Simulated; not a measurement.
**Bands, cutoff and cost in G0W0 for ZrO2 (P4_2/nmc)**

How do accuracy and time trade against each other in G0W0 on ZrO2 (P4_2/nmc)?

Main program and level: unnamed code; G0W0 on PBE, plane waves, PAW.

**1. The structure**

It takes space group P4_2/nmc (No. 137, tetragonal). Conventional cell: a = 3.596 Å, b = 3.596 Å, c = 5.177 Å, α = 90.00°, β = 90.00°, γ = 90.00°. Nearest to Zr lie 8 O at 2.08 to 2.37 Å. Nearest to O lie 4 Zr at 2.08 to 2.37 Å. Farther neighbours and most contacts between anions are not listed.

The cell and positions come from the Crystallography Open Database and are kept as given unless a step says otherwise. This is not the form that ZrO2 usually takes at ambient conditions.

**2. 175 empty bands, screening to 110 eV**

G0W0 replaces the xc potential by the self-energy, built once from these orbitals. Only a window of levels is corrected, while the sums run over the empty bands that the input names. This step takes hard PAW files.

Input file input.yaml:

```yaml
crystal:
  lattice:
    - [3.5961, 0.0, 0.0]
    - [0.0, 3.5961, 0.0]
    - [0.0, 0.0, 5.177]
  atoms:
    - { symbol: Zr, position: [0.0, 0.0, 0.0] }
    - { symbol: Zr, position: [0.5, 0.5, 0.5] }
    - { symbol: O, position: [0.0, 0.5, 0.203] }
    - { symbol: O, position: [0.0, 0.5, 0.703] }
    - { symbol: O, position: [0.5, 0.0, 0.297] }
    - { symbol: O, position: [0.5, 0.0, 0.797] }
kpoints:
  mp_grid: { grid: [6, 6, 4] }
hamiltonian:
  xc: pbe
  pseudopotentials: { kind: paw, source: dft }
scf:
  occupations: { method: fixed }
gw:
  n_empty_bands: 175
  ecut_chi: 110.0
  qp_bands: [v2, c2]
  qp_kpoints: band_edges
  screening: { model: contour_deformation }
```

The run is started by

```sh
dft run input.yaml --threads 4 --pin off --max-ram 138240MiB --backend cuda --events-out ev --progress --plain --runs-dir out --devices 1 --max-vram 26GiB
```

Numbers of over 12 decimals in the logs are rounded to 6 here.

What it wrote:

```text
GPUs: using 1 of 1 available (devices: 1).
Engine: dft, x86_64-unknown-linux-gnu
Pseudopotentials: kind: paw
Pseudopotential: Zr, paw, valence charge 12, recommended cutoff 420 eV (normal), Zr.paw
Pseudopotential: O, paw, valence charge 6, recommended cutoff 930 eV (normal), O.paw
Functional definition: PBE
  parameter kappa = 0.804
  parameter beta = 0.066725
  exchange = pbe_x(kappa = kappa, mu = beta*pi^2/3)
  correlation = pbe_c(beta = beta)
device memory: the entry about to start is reckoned to put 2.2 GiB on a device that reports 31.2 GiB free (of which the cap on the GPU budget leaves the run 26.0 GiB)
GPU FFT provider: cuFFT
GPU libraries: cuBLAS 13.8.2, cuFFT 12.4.0, cuSOLVER 12.3.4
Crystal: 6 atoms, lattice volume = 66.949 Å³
Basis set: ecut = 930 eV, 4265 PW (Γ)
Bands: 30, of which v1, the nominal top of the filled ones, is band 24 counted from 1 (23 counted from 0)
Symmetry: 16 space group operations
Space group: P42/nmc (ITA 137), of the structure as read, at distance tolerance 4.1e-5 Å
k-points: 30 of 144
Non-local potential: Zr, projectors of the file, l = 0: 3, l = 1: 3, l = 2: 3, l = 3: 2
Non-local potential: O, projectors of the file, l = 0: 2, l = 1: 2, l = 2: 1
PAW form: soft (Blöchl's): semilocal exchange-correlation on the pseudo side does not see the compensation charge
PAW one-centre angular grid: Zr, 590 points (default); XC on 64 Gauss nodes
PAW one-centre angular grid: O, 110 points (default); XC on 64 Gauss nodes
Initial density: superposition of atomic densities (chi_scale 0.1, normalization cell, long waves kept (reshape's long-wave potential 0.00 eV rms))
Initial wavefunctions: pseudopotential atomic-orbital guess
GPU buffer pool allocated for 96000 grid points (all kernels)
GPU transforms: local potential and band sums: pruned to the plane-wave sphere, on 40×40×54
Functional: x = pbe(κ = 0.804, μ = 0.219515), c = pbe(β = 0.066725)
SCF iter   1: F=—  HF=-10649.488817 eV  |F-HF|=—  |Δ(HF+E_count)|=         —  Δρ=6.13e-2  dr2=2.34e0  ethr=3.10e-3  ⟨swp⟩=4.2  Hψ=3456  notcnv=0  defer=82
preconditioner: auto → Resta (q_TF=auto, 2.581 Å⁻¹)  ε∞=4.2  [insulator: Δε(μ)=4.283 eV  Ē_g=16.951 eV  n_scr=20 (ndim 8)  ℏωp=30.1 eV  f_vac=0.000  ε∞_Penn≈4.2]
SCF iter   2: F=—  HF=-10649.118587 eV  |F-HF|=—  |Δ(HF+E_count)|=   3.70e-1  Δρ=3.50e-2  dr2=5.34e-1  ethr=3.10e-3  ⟨swp⟩=2.0  Hψ=1538  notcnv=0  defer=76
SCF iter   3: F=—  HF=-10649.099051 eV  |F-HF|=—  |Δ(HF+E_count)|=   1.95e-2  Δρ=1.50e-2  dr2=1.75e-1  ethr=1.11e-3  ⟨swp⟩=2.1  Hψ=1332  notcnv=0  defer=66
SCF iter   4: F=—  HF=-10649.096088 eV  |F-HF|=—  |Δ(HF+E_count)|=   2.96e-3  Δρ=3.66e-3  dr2=7.94e-3  ethr=3.65e-4  ⟨swp⟩=2.1  Hψ=1347  notcnv=0  defer=119
SCF iter   5: F=—  HF=-10649.101261 eV  |F-HF|=—  |Δ(HF+E_count)|=   5.17e-3  Δρ=8.81e-4  dr2=5.24e-4  ethr=1.65e-5  ⟨swp⟩=2.1  Hψ=1274  notcnv=0  defer=120
SCF iter   6: F=—  HF=-10649.101791 eV  |F-HF|=—  |Δ(HF+E_count)|=   5.30e-4  Δρ=1.93e-4  dr2=2.04e-5  ethr=1.09e-6  ⟨swp⟩=2.0  Hψ=1308  notcnv=0  defer=120
SCF iter   7: F=—  HF=-10649.101812 eV  |F-HF|=—  |Δ(HF+E_count)|=   2.10e-5  Δρ=3.69e-5  dr2=6.29e-7  ethr=4.26e-8  ⟨swp⟩=2.0  Hψ=1360  notcnv=0  defer=60
SCF iter   8: F=-10649.101812 eV  HF=-10649.101812 eV  |F-HF|=2.15e-8  |Δ(HF+E_count)|=   8.26e-7  Δρ=4.72e-6  dr2=8.39e-9  ethr=2.08e-10  ⟨swp⟩=9.0  Hψ=3446  notcnv=0
SCF 1 converged in 8 iterations: F = -10649.101812 eV  dr2 = 8.39e-9
  greatest PAW one-centre occupation: 0.959 electrons in one spin orbital (limit 2), on the Zr atom at site 1 (counted from 0), in its partial waves of l = 0
device memory: the entry about to start is reckoned to put 2.1 GiB (of the 2.4 GiB reckoned in all, the device holds 0.3 GiB already) on a device that reports 30.8 GiB free (of which the cap on the GPU budget leaves the run 25.7 GiB)
NSCF: frozen V_eff on 30 k-points, pencils in batches of 32, up to order 120
the band table was solved once the SCF had ended and its energy, with any forces and stress, was formed, with the checks that follow a solve (3646 applications of the Hamiltonian). They found nothing against the state; the energy, forces and stress were not computed again (output.eigenvalues in the input reference)
device memory: the entry about to start is reckoned to put 5.9 GiB on a device that reports 31.1 GiB free (of which the cap on the GPU budget leaves the run 26.0 GiB)
NSCF: frozen V_eff on 30 k-points
G₀W₀ screening: q 1/30
[... further progress lines ...]
SCF converged after 8 iterations
Free energy (F): -10649.101812 eV
Harris-Foulkes:  -10649.101812 eV  (|F-HF|=2.15e-8)
Internal energy: -10649.101812 eV  (E = F + TS)
E sigma→0 (E₀):  -10649.101812 eV
Fermi energy:    11.213042 eV
--- Per-component energies (eV) ---
  E_band       = -140.503928
  E_kinetic    = 1692.801631
  E_local      = -3269.211379  (includes V_loc(G=0)·N_el)
  E_nonlocal   = 973.179856
  E_hartree    = 787.262707
  E_xc         = -794.327125
  E_vxc        = -906.530940  (∫ρ·V_xc dr)
  E_paw        = -6391.937088  (= ΣΔE_a)
  E_vpaw       = -205.268076  (= ΣTr[D̂ρ^β])
  E_aug_tail   = -0.000009  (compensation charges beyond the density's cutoff)
  E_ewald      = -3646.870405
  E_smearing   = -0.000000  (= −TS)
  E_closure    = -0.000000  (closes the sum)
  Σ components = -10649.101812   (vs F -10649.101812, Δ=0.00e0)
--- Band table (eV; the first three rows and the last of 30) ---
  k-point 0: bands = [... 20 lower, 10.6840, 11.1094, 11.1094, 11.1114, 15.2399, 15.7640, 16.3501, 16.5007, ... 2 higher]
  k-point 1: bands = [... 20 lower, 10.4123, 10.4123, 11.1534, 11.1534, 15.3979, 15.9930, 16.2830, 16.4211, ... 2 higher]
  k-point 2: bands = [... 20 lower, 10.7283, 10.7283, 11.1967, 11.1967, 15.8114, 15.8114, 16.3824, 16.3824, ... 2 higher]
  k-point 29: bands = [... 20 lower, 9.8420, 9.8420, 11.1903, 11.1903, 16.4009, 16.4009, 16.8064, 16.8064, ... 2 higher]
--- G₀W₀: contour deformation, 6 samples at zero and on the imaginary axis and 1 off it, 144 q-points, 175 empty bands' worth ---
  eigenvalues of the whole cell's RPA ε∞ on this k-mesh (on a slab, of 1 + 4πα/V) = 4.9648, 5.5530, 5.5530; static W/v taken at q = 0 is 0.187023
  bands read: the sum over 199 bands ends inside a degenerate multiplet in 15 slots, whose members it reads at an even weight; the widest, k=2: bands 199 to 200 (counted from 1) at 1/2 each
  gw.qp_kpoints: band_edges: 25 of 30 stored k-points solved, in 1 pass; an edge of the gap read off the rows below is read off those points alone
    valence top: of the k-points left out ik 19 came nearest to being solved in a further pass, in band 23 (counted from 1, as in the quasiparticle table): it holds the edge there only if its correction is more favourable than any solved in that band by at least 0.522 eV; those differ by 0.126 eV
    conduction bottom: of the k-points left out ik 11 came nearest to being solved in a further pass, in band 26 (counted from 1, as in the quasiparticle table): it holds the edge there only if its correction is more favourable than any solved in that band by at least 0.488 eV; those differ by 0.184 eV
    ik  band        ε_KS         Σx   Σc(E_QP)       V_xc       Z   E_QP_lin       E_QP  E_QP is
     0    23     11.1094   -25.7288     4.5783   -20.7107  0.7595    10.6675    10.6697  root
     0    24     11.1114   -26.3263     4.6926   -21.2121  0.7599    10.6877    10.6898  root
     0    25     15.2399   -10.5880    -5.3323   -16.9397  0.8045    16.2703    16.2594  root
     0    26     15.7640   -11.0324    -4.9400   -16.9346  0.7976    16.7361    16.7262  root
     1    23     11.1534   -25.8118     4.5823   -20.7993  0.7594    10.7210    10.7231  root
     1    24     11.1534   -25.8118     4.5823   -20.7993  0.7594    10.7210    10.7231  root
     1    25     15.3979   -10.6125    -5.4193   -17.0705  0.8025    16.4483    16.4365  root
     1    26     15.9930   -11.3517    -5.0357   -17.3966  0.7937    17.0138    17.0022  root
     2    23     11.1967   -25.8896     4.5861   -20.8833  0.7591    10.7745    10.7765  root
     2    24     11.1967   -25.8896     4.5861   -20.8833  0.7591    10.7745    10.7765  root
     2    25     15.8114   -10.7085    -5.6500   -17.4467  0.7964    16.9139    16.8995  root
     2    26     15.8114   -10.7085    -5.6500   -17.4467  0.7964    16.9139    16.8995  root
     3    23     11.0411   -25.7504     4.5282   -20.7875  0.7610    10.6041    10.6063  root
     3    24     11.1675   -26.3772     4.6887   -21.2726  0.7602    10.7496    10.7516  root
     3    25     15.6782   -11.6091    -5.1548   -17.8319  0.7963    16.7587    16.7461  root
     3    26     15.9148   -11.3777    -4.9724   -17.3514  0.7950    16.9273    16.9161  root
     4    23     10.7116   -25.0548     4.4403   -20.1410  0.7593    10.2353    10.2380  root
     4    24     10.9741   -25.7118     4.5891   -20.6769  0.7590    10.5260    10.5284  root
     4    25     15.7137   -11.3222    -5.2982   -17.6936  0.7967    16.8000    16.7869  root
     4    26     16.0427   -11.5629    -5.0416   -17.6366  0.7931    17.0870    17.0747  root
     5    23     10.8097   -25.3496     4.5096   -20.3782  0.7587    10.3453    10.3479  root
     5    24     10.9752   -25.6620     4.5876   -20.6253  0.7586    10.5237    10.5261  root
     5    25     15.7779   -10.7208    -5.5801   -17.3802  0.7978    16.8710    16.8572  root
     5    26     16.0851   -11.3212    -5.5655   -18.0107  0.7910    17.2250    17.2091  root
[...]
28    23     11.0974   -26.0829     4.5148   -21.1666  0.7633    10.6940    10.6958  root
    28    24     11.0974   -26.0829     4.5148   -21.1666  0.7633    10.6940    10.6958  root
    28    25     16.3769   -11.5668    -5.5669   -18.2679  0.7855    17.5284    17.5112  root
    28    26     16.3769   -11.5668    -5.5669   -18.2679  0.7855    17.5284    17.5112  root
    29    23     11.1903   -26.1806     4.5338   -21.2588  0.7629    10.8006    10.8023  root
    29    24     11.1903   -26.1806     4.5338   -21.2588  0.7629    10.8006    10.8023  root
    29    25     16.4009   -11.4214    -5.7124   -18.2799  0.7851    17.5650    17.5470  root
    29    26     16.4009   -11.4214    -5.7124   -18.2799  0.7851    17.5650    17.5470  root
```

Run time: 40 s. Hardware: 1 × NVIDIA H100 80GB HBM3 (shared by 3 runs) with 4 threads of AMD EPYC 7R13 (Zen 3), shared host; peak memory 1.7 GiB; 72 s of CPU time.

This step gave:

```yaml
bands_summed: 199
rpa_eps_infinity_on_this_mesh_eigenvalues: 4.965, 5.553, 5.553
plane_waves_in_the_screening_matrix: 173
q_points_in_the_mesh: 144
g0w0_gap_on_the_mesh: 5.457 eV
k_of_the_valence_top: -0.5, -0.5, -0.5
k_of_the_conduction_bottom: 0, 0, 0
starting_gap_on_the_mesh: 4.027 eV
z_at_the_valence_top: 0.7629
z_at_the_conduction_bottom: 0.8045
least_direct_g0w0_gap_on_the_computed_points: 5.570 eV
```

The gap on the mesh goes from 4.03 eV to 5.46 eV, a correction of +1.43 eV, though a band edge has moved to another state.

**3. 398 empty bands, screening to 190 eV**

Bands and screening cutoff are moved together, since each hides the error of the other.

input.yaml: that of step 2 with these lines changed.

```diff
@@ -20,4 +20,4 @@
 gw:
-  n_empty_bands: 175
-  ecut_chi: 110.0
+  n_empty_bands: 398
+  ecut_chi: 190.0
   qp_bands: [v2, c2]
```

What it wrote:

```text
GPUs: using 1 of 1 available (devices: 1).
[...]
GPU FFT provider: cuFFT
GPU libraries: cuBLAS 13.8.2, cuFFT 12.4.0, cuSOLVER 12.3.4
Crystal: 6 atoms, lattice volume = 66.949 Å³
Basis set: ecut = 930 eV, 4265 PW (Γ)
Bands: 30, of which v1, the nominal top of the filled ones, is band 24 counted from 1 (23 counted from 0)
Symmetry: 16 space group operations
[...]
k-points: 30 of 144
[...]
GPU buffer pool allocated for 96000 grid points (all kernels)
[...]
SCF iter   1: F=—  HF=-10649.488817 eV  |F-HF|=—  |Δ(HF+E_count)|=         —  Δρ=6.13e-2  dr2=2.34e0  ethr=3.10e-3  ⟨swp⟩=4.2  Hψ=3456  notcnv=0  defer=82
[...]
SCF iter   8: F=-10649.101812 eV  HF=-10649.101812 eV  |F-HF|=2.15e-8  |Δ(HF+E_count)|=   8.26e-7  Δρ=4.72e-6  dr2=8.39e-9  ethr=2.08e-10  ⟨swp⟩=9.0  Hψ=3446  notcnv=0
SCF 1 converged in 8 iterations: F = -10649.101812 eV  dr2 = 8.39e-9
[...]
NSCF: frozen V_eff on 30 k-points, pencils in batches of 32, up to order 120
[...]
NSCF: frozen V_eff on 30 k-points
G₀W₀ screening: q 1/30
[... further progress lines ...]
SCF converged after 8 iterations
Free energy (F): -10649.101812 eV
[...]
Internal energy: -10649.101812 eV  (E = F + TS)
E sigma→0 (E₀):  -10649.101812 eV
Fermi energy:    11.213042 eV
[...]
--- Band table (eV; the first three rows and the last of 30) ---
  k-point 0: bands = [... 20 lower, 10.6840, 11.1094, 11.1094, 11.1114, 15.2399, 15.7640, 16.3501, 16.5007, ... 2 higher]
  k-point 1: bands = [... 20 lower, 10.4123, 10.4123, 11.1534, 11.1534, 15.3979, 15.9930, 16.2830, 16.4211, ... 2 higher]
  k-point 2: bands = [... 20 lower, 10.7283, 10.7283, 11.1967, 11.1967, 15.8114, 15.8114, 16.3824, 16.3824, ... 2 higher]
  k-point 29: bands = [... 20 lower, 9.8420, 9.8420, 11.1903, 11.1903, 16.4009, 16.4009, 16.8064, 16.8064, ... 2 higher]
[...]
0    23     11.1094   -25.7288     4.2691   -20.7107  0.7544    10.3537    10.3605  root
     0    24     11.1114   -26.3263     4.3723   -21.2121  0.7552    10.3629    10.3695  root
     0    25     15.2399   -10.5880    -5.5204   -16.9397  0.8031    16.0785    16.0713  root
     0    26     15.7640   -11.0324    -5.1488   -16.9346  0.7957    16.5234    16.5174  root
     1    23     11.1534   -25.8118     4.2710   -20.7993  0.7543    10.4051    10.4118  root
     1    24     11.1534   -25.8118     4.2710   -20.7993  0.7543    10.4051    10.4118  root
     1    25     15.3979   -10.6125    -5.6091   -17.0705  0.8010    16.2546    16.2468  root
     1    26     15.9930   -11.3517    -5.2515   -17.3966  0.7917    16.7934    16.7864  root
[...]
29    23     11.1903   -26.1806     4.2067   -21.2588  0.7582    10.4694    10.4752  root
    29    24     11.1903   -26.1806     4.2067   -21.2588  0.7582    10.4694    10.4752  root
    29    25     16.4009   -11.4214    -5.9296   -18.2799  0.7830    17.3415    17.3299  root
    29    26     16.4009   -11.4214    -5.9296   -18.2799  0.7830    17.3415    17.3299  root
```

Run time: 85 s. Hardware: 1 × NVIDIA H100 80GB HBM3 (shared by 3 runs) with 4 threads; peak memory 2.7 GiB.

Numbers from this step:

```yaml
bands_summed: 422
rpa_eps_infinity_on_this_mesh_eigenvalues: 4.936, 5.493, 5.493
plane_waves_in_the_screening_matrix: 379
q_points_in_the_mesh: 144
g0w0_gap_on_the_mesh: 5.592 eV
k_of_the_valence_top: 0.1667, 0.1667, 0
k_of_the_conduction_bottom: 0, 0, 0
starting_gap_on_the_mesh: 4.027 eV
z_at_the_valence_top: 0.7555
z_at_the_conduction_bottom: 0.8031
least_direct_g0w0_gap_on_the_computed_points: 5.702 eV
```

Against the run with 6×6×4 mesh, 175 empty bands, screening to 110 eV, hard PAW files, the gap moves by +0.14 eV.

**4. 674 empty bands, screening to 270 eV**

input.yaml: that of step 3 with these lines changed.

```diff
@@ -20,4 +20,4 @@
 gw:
-  n_empty_bands: 398
-  ecut_chi: 190.0
+  n_empty_bands: 674
+  ecut_chi: 270.0
   qp_bands: [v2, c2]
```

What it wrote:

```text
GPUs: using 1 of 1 available (devices: 1).
[...]
GPU FFT provider: cuFFT
GPU libraries: cuBLAS 13.8.2, cuFFT 12.4.0, cuSOLVER 12.3.4
Crystal: 6 atoms, lattice volume = 66.949 Å³
Basis set: ecut = 930 eV, 4265 PW (Γ)
Bands: 30, of which v1, the nominal top of the filled ones, is band 24 counted from 1 (23 counted from 0)
Symmetry: 16 space group operations
[...]
k-points: 30 of 144
[...]
1    26     15.9930   -11.3517    -5.3643   -17.3966  0.7908    16.6787    16.6737  root
[...]
29    23     11.1903   -26.1806     4.0225   -21.2588  0.7562    10.2816    10.2910  root
    29    24     11.1903   -26.1806     4.0225   -21.2588  0.7562    10.2816    10.2910  root
    29    25     16.4009   -11.4214    -6.0378   -18.2799  0.7822    17.2306    17.2216  root
    29    26     16.4009   -11.4214    -6.0378   -18.2799  0.7822    17.2306    17.2216  root
[key lines of the parts left out:]
SCF converged after 8 iterations
Free energy (F): -10649.101812 eV
Fermi energy:    11.213042 eV
```

It took 2.5 min on 1 × NVIDIA H100 80GB HBM3 (shared by 3 runs) with 4 threads; peak memory 4.5 GiB; 5.1 min of CPU time.

Numbers from this step:

```yaml
bands_summed: 698
rpa_eps_infinity_on_this_mesh_eigenvalues: 4.925, 5.486, 5.486
plane_waves_in_the_screening_matrix: 673
g0w0_gap_on_the_mesh: 5.683 eV
k_of_the_valence_top: 0.1667, 0.1667, 0
k_of_the_conduction_bottom: 0, 0, 0
starting_gap_on_the_mesh: 4.027 eV
least_direct_g0w0_gap_on_the_computed_points: 5.791 eV
```

Against the run with 6×6×4 mesh, 398 empty bands, screening to 190 eV, hard PAW files, the gap moves by +0.09 eV.

[end of part 1 of 2]

[Paths, hosts, dates, memory and timing lines, banners, echoed tables and standing remarks are left out of the program output.]

[Logs are printed without paths, hosts, clocks, repeated set-up lines and the standing remarks that a program may print on its own settings, such as how far it seeks lower states.]

[Runs of the session that timed out or met a known fault of the program may be left out.]

[Cells called generated may have been cut or substituted from an entry of the Crystallography Open Database or the Materials Project.]

[Hosts, paths, dates, database ids (printed as entryN), source tags and the programs' standing remarks are cut or masked in the printed files.]
